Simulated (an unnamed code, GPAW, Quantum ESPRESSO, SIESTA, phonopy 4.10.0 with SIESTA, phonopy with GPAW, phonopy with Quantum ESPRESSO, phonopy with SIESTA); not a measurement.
# BP (F-43m): modes at Γ in several programs, part 3 of 3

Wanted: relaxed cell and Γ modes of BP (F-43m), from more than one program.

unnamed code; DFT PBE, scalar-relativistic, plane waves, PAW (first level; the others are named where they enter).

So far, highest optical zone-centre mode (no LO-TO term) (cm⁻¹): step 5 (linear response in the unnamed code, PBE) 800; step 8 (force constants by phonopy, GPAW PBE (own cell)) 800; step 11 (force constants by phonopy, Quantum ESPRESSO PBE) 801.

### 13. Forces on displaced atoms, SIESTA PBE DZP

Strictly confined atomic orbitals (DZP) keep the basis small; forces then carry an error of the basis and a ripple from the real-space grid.

This step: DFT PBE, numerical atomic orbitals (DZP), PseudoDojo norm-conserving pseudopotentials converted to PSML (SIESTA 5.4.2).

Contents of forces.py:

```python
import os
import numpy as np
from ase.io import read, write
from ase.units import Rydberg
from ase.calculators.siesta import Siesta
from ase.calculators.siesta.parameters import Species
from glob import glob

def calculator(label):
    return Siesta(label='siesta', directory=label, command='mpirun -n 2 siesta < PREFIX.fdf > PREFIX.out', xc='PBE', basis_set='DZP',
                  energy_shift=0.002 * Rydberg, mesh_cutoff=800 * Rydberg, spin='non-polarized', pseudo_path=os.path.abspath('pseudo'), symlink_pseudos=True,
                  species=[Species(symbol=e, basis_set='DZP', pseudopotential=e + '.psml') for e in ['B', 'P']],
                  fdf_arguments={'kgrid.MonkhorstPack': ['8 0 0 0.0', '0 8 0 0.0', '0 0 8 0.0'], 'SCF.DM.Tolerance': 1e-6, 'MaxSCFIterations': 200, 'SCF.MustConverge': True,
                                 'ElectronicTemperature': '0.01 eV', 'SCF.Mixer.Weight': 0.2, 'SCF.Mixer.History': 8, 'Diag.ParallelOverK': True,
                                 'Grid.CellSampling': ['0.5 0.5 0.0', '0.5 0.0 0.5', '0.0 0.5 0.5']})

forces = []
for name in sorted(glob('POSCAR-*')):
    atoms = read(name, format='vasp')
    atoms.calc = calculator(name.replace('POSCAR', 'disp'))
    forces.append(atoms.get_forces())
    print(name, 'energy', round(atoms.get_potential_energy(), 6), 'eV  largest force', round(float(abs(forces[-1]).max()), 5), 'eV/A', flush=True)
np.save('forces.npy', np.array(forces))
```

Contents of POSCAR:

```
B  P 
 1.0000000000000000
    -0.0000000000000000    2.2742601644156069    2.2742601644156069
     2.2742601644156069    0.0000000000000000    2.2742601644156069
     2.2742601644156069    2.2742601644156069    0.0000000000000000
 B   P  
   1   1
Direct
 -0.0000000000000000  0.0000000000000000  0.0000000000000000
  0.2500000000000000  0.2500000000000000  0.2500000000000000
```

Contents of displace.py:

```python
import phonopy
from phonopy.interface.calculator import read_crystal_structure, write_supercells_with_displacements

cell, info = read_crystal_structure('POSCAR', interface_mode='vasp')
ph = phonopy.Phonopy(cell, supercell_matrix=[1, 1, 1], primitive_matrix='P')
ph.generate_displacements(distance=0.01)
write_supercells_with_displacements('vasp', ph.supercell, ph.supercells_with_displacements)
ph.save('phonopy_disp.yaml')
print(len(ph.supercells_with_displacements), 'displaced supercells of', len(ph.supercell), 'atoms')
```

The run is started by

```
> python displace.py
> python forces.py
```

The log of the run:

```text
POSCAR-001 energy -269.019756 eV  largest force 0.14485 eV/A
POSCAR-002 energy -269.019757 eV  largest force 0.14488 eV/A
```

Numbers from this step:

```yaml
net_force_left_over_by_displaced_cell: 6.00e-5, 8.00e-5 eV/Å
```

The largest force component is 0.14 eV/Å.

### 14. Force constants by phonopy, SIESTA PBE DZP

Contents of phonons.py:

```python
import numpy as np
import phonopy

ph = phonopy.load('phonopy_disp.yaml', produce_fc=False, is_nac=False)
f = np.load('forces.npy')
ph.forces = f - f.mean(axis=1, keepdims=True)
ph.produce_force_constants()
ph.symmetrize_force_constants()
ph.run_qpoints([[0, 0, 0]])
print('THz', np.round(ph.qpoints.frequencies[0], 3))
ph.set_irreps([0, 0, 0], degeneracy_tolerance=0.05)
ph.show_irreps()
```

The run is started by

```
> python phonons.py
```

The log of the run:

```text
THz [-0.     0.     0.    24.993 24.993 24.993]

-------------------------------
  Irreducible representations
-------------------------------
q-point: [0. 0. 0.]
Point group: -43m
Point group at q-point: -43m

Original rotation matrices:

     1         2         3         4         5         6
 --------  --------  --------  --------  --------  --------
  1  0  0   0  1  0   0  0  1  -1 -1 -1  -1 -1 -1   1  0  0
  0  1  0   0  0  1  -1 -1 -1   1  0  0   0  0  1  -1 -1 -1
  0  0  1  -1 -1 -1   1  0  0   0  1  0   0  1  0   0  0  1

     7         8         9        10        11        12
 --------  --------  --------  --------  --------  --------
[...]
13        14        15        16        17        18
 --------  --------  --------  --------  --------  --------
[...]
19        20        21        22        23        24
[...]
Transformation matrix:

 0.000  0.500  0.500
-0.500 -0.500  0.000
 0.500  0.000  0.500

Rotation matrices after transformation matrix:

     E        S4        C2        S4        C2        sgd
[...]
C2        sgd       C3        sgd       C3        S4
[...]
C3        sgd       C3        S4        C3        S4
 --------  --------  --------  --------  --------  --------
[...]
C3        sgd       C3        sgd       C3        S4
 --------  --------  --------  --------  --------  --------
[...]
0  0  1   0  0 -1   0  0 -1   0  0  1   0  0 -1   0  0  1
 -1  0  0   0 -1  0   1  0  0   0  1  0  -1  0  0   0 -1  0

Character table:

  1 (  -0.000): T2
    ( 3,   0.0) ( 1, 180.0) ( 1, 180.0) ( 1, 180.0) ( 1, 180.0) ( 1,   0.0)
    ( 1, 180.0) ( 1,   0.0) ( 0,   0.0) ( 1,   0.0) ( 0,   0.0) ( 1, 180.0)
    ( 0,   0.0) ( 1,   0.0) ( 0,   0.0) ( 1, 180.0) ( 0,   0.0) ( 1, 180.0)
[...]
4 (  24.993): T2
[...]
( 0,   0.0) ( 1,   0.0) ( 0,   0.0) ( 1, 180.0) ( 0,   0.0) ( 1, 180.0)
    ( 0,   0.0) ( 1,   0.0) ( 0,   0.0) ( 1,   0.0) ( 0,   0.0) ( 1, 180.0)
```

Numbers from this step:

```yaml
highest_optical_zone_centre_mode_no_lo_to_term: 833.7 cm⁻¹
lowest_optical_zone_centre_mode: 833.7 cm⁻¹
```

No LO-TO term; unit eigenvectors of the mass-weighted matrix. The modes at Γ (shares of kinetic energy by element, %):

```
mode  frequency (cm⁻¹)  symmetry  B %  P %
   1               0.0        T2   26   74
   2               0.0        T2   26   74
   3               0.0        T2   26   74
   4             833.7        T2   74   26
   5             833.7        T2   74   26
   6             833.7        T2   74   26
```

The highest optical mode goes from 800 cm⁻¹ in the first level to 834 cm⁻¹ in the same cell.

### 15. Side by side: unnamed-code PBE and SIESTA PBE DZP

Worked out from the results:

```yaml
root_mean_square_difference: 33.9 cm⁻¹
largest_difference: 33.9 cm⁻¹
```

Optical modes, paired by symmetry label. Frequencies side by side, by row:

```
q (reciprocal lattice)  mode  unnamed PBE (cm⁻¹)  SIESTA PBE DZP (cm⁻¹)
                 0 0 0     4              799.8                  833.7
                 0 0 0     5              799.8                  833.7
                 0 0 0     6              799.8                  833.7
```

The largest difference on the solved modes is 33.9 cm⁻¹, 4.2 % of the first level's highest frequency, on a mode that goes from 800 to 834 cm⁻¹.

### 16. The ladder

Results are set side by side.

Optical modes at the zone centre, no LO-TO term. Levels:

```
                          level  volume (Å³/atom)  highest (cm⁻¹)  median (cm⁻¹)  lowest optical (cm⁻¹)  imaginary modes  CPU time (s)
                    unnamed PBE             11.76           799.8          799.8                  799.8                0          18.4
        GPAW PBE 400 (own cell)             11.78           800.3          800.3                  800.3                0             –
Quantum ESPRESSO PBE JTH PAW 40             11.76           801.5          801.5                  801.5                0             –
                 SIESTA PBE DZP             11.76           833.7          833.7                  833.7                0             –
```

The highest mode spans 799.8 to 833.7 cm⁻¹ over the rows.

### 17. What came out

```
space group after relaxation                                     : F-43m
volume per atom                                                  : 11.8 Å³
gap on the k-mesh                                                : 1.28 eV
highest and lowest optical mode, unnamed-code PBE                      : 800 and 800 cm⁻¹
highest and lowest optical mode, GPAW PBE 400 (own cell)         : 800 and 800 cm⁻¹
highest and lowest optical mode, Quantum ESPRESSO PBE JTH PAW 40 : 802 and 802 cm⁻¹
highest and lowest optical mode, SIESTA PBE DZP                  : 834 and 834 cm⁻¹
highest optical zone-centre mode (no LO-TO term) (first level)   : 799.8 cm⁻¹
```

**Reading.** With unnamed-code PBE the optical modes of BP at the zone centre lie at 800 cm⁻¹, so it is stable at Γ. Without the LO-TO term the highest polar mode is the transverse one. In the first level's cell, Quantum ESPRESSO PBE JTH PAW 40 misses unnamed-code PBE by 0.21 %, and SIESTA PBE DZP, the farthest, misses it by 4.2 % of its highest frequency (root mean square). Each in its own relaxed cell, GPAW PBE 400 misses unnamed-code PBE by 0.063 % of its highest frequency (root mean square). Of the further levels GPAW PBE 400 (own cell) and Quantum ESPRESSO PBE JTH PAW 40 stand closest, 0.15 % apart by the same measure. The unnamed code's log warns that its response is not converged in the k mesh. Where modes are paired by rank, a crossing of modes can hide larger changes than these shares show. No row of the table has an imaginary mode at the zone centre; other wavevectors were not solved. No LO-TO term was added to the displaced-cell results, so polar modes near Γ lack their splitting. These are harmonic frequencies at zero temperature: anharmonic shifts and linewidths and thermal expansion are left out. The unnamed code's log warns that force constants on this k mesh are to be taken as unconverged.

[Host names and launcher messages were left out of these logs when they were recorded.]

[Logs are printed without paths, hosts, clocks, repeated set-up lines and the standing remarks that a program may print on its own settings, such as how far it seeks lower states.]

[Hosts, paths, dates, database ids (printed as entryN), source tags and the programs' standing remarks are cut or masked in the printed files.]

[This study's Quantum ESPRESSO runs used version 7.5.]
